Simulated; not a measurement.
La3Tl: spectral function in the small cell's zone. Symmetry: Pm-3m, No. 221, cubic system. Conventional cell: a = 5.060 Å, b = 5.060 Å, c = 5.060 Å, α = 90.00°, β = 90.00°, γ = 90.00°. Nearest to Tl lie 12 La at 3.58 Å. La has 8 La at 3.58 Å and 4 Tl at 3.58 Å nearest. Farther neighbours are not listed. The calculation used DFT, LDA+U, plane-wave PAW, default files, scalar-relativistic, with cutoff 420 eV, 8×8×8 k-mesh, Fermi-Dirac occupations, smearing width 0.05 eV, photon energies (21.2, 100, 1486.7, 5950) eV, gaussian fwhm 0.6 eV, lorentzian fwhm at zero 0.1 eV, lorentzian slope 0.08 eV per eV, sample temperature 300 K, light unpolarised, analyser angle 90 deg from the beam (unpolarised) or the polarisation (linear), emission gaussian fwhm 0.2 eV, DOS k mesh 10×10×10, DOS method tetrahedron, spectral half width 0.2 eV, supercell matrix ([-1, 1, 1], [1, -1, 1], [1, 1, -1]), primitive lattice ([0.0, 2.53, 2.53], [2.53, 0.0, 2.53], [2.53, 2.53, 0.0]) Å, paw. The least gap of the main run, on its meshes and path is under 0.05 eV or none. The weight of the stored levels near the edges (6 eV each way at most) held by levels of under half a state is 65 %, in 7.5 levels a point and the strongest listed peak within 13 eV of the zero, at 1486.7 eV is 10.9 eV binding, mostly Tl 5d. The strongest listed peak within 13 eV of the zero, at 21.2 eV is 0.8 eV binding, mostly La 5d and the Tl 5d centre of the filled part is -10.91 eV (9.9 states an atom). It took 1 run, 21 s in all on 2 threads of Arm Neoverse V2, shared host (the runs of this entry). In La3Tl, 8 % of the unfolded weight of the stored levels near the edges (6 eV each way at most) lies in levels of weight 0.8 or more, which follow one band of the small cell, and 65 % in levels under 0.5; close or degenerate levels can share a band's weight without a visible splitting, and the cell has no clear gap on its mesh. At 21.2 eV the valence spectrum has its highest listed peak within 9.45 eV at 0.8 eV (La 5d). The program's warnings: filled band counts differ across k points. Spin–orbit coupling is left out, which matters for the heavy atoms here.

```xyz
4
Lattice="5.0600 0.0000 0.0000 0.0000 5.0600 0.0000 0.0000 0.0000 5.0600" Properties=species:S:1:pos:R:3 pbc="T T T"
Tl    0.0000    0.0000    0.0000
La    2.5300    2.5300    0.0000
La    2.5300    0.0000    2.5300
La    0.0000    2.5300    2.5300
```

[Logs are printed without paths, hosts, clocks, repeated set-up lines and the standing remarks that a program may print on its own settings, such as how far it seeks lower states.]

[Hosts, paths, dates, database ids (printed as entryN), source tags and the programs' standing remarks are cut or masked in the printed files.]

[Maps of the electrostatic potential energy from the program leave out the sawtooth potential of an applied field or a dipole correction, so their vacuum need not be flat; work functions include it.]
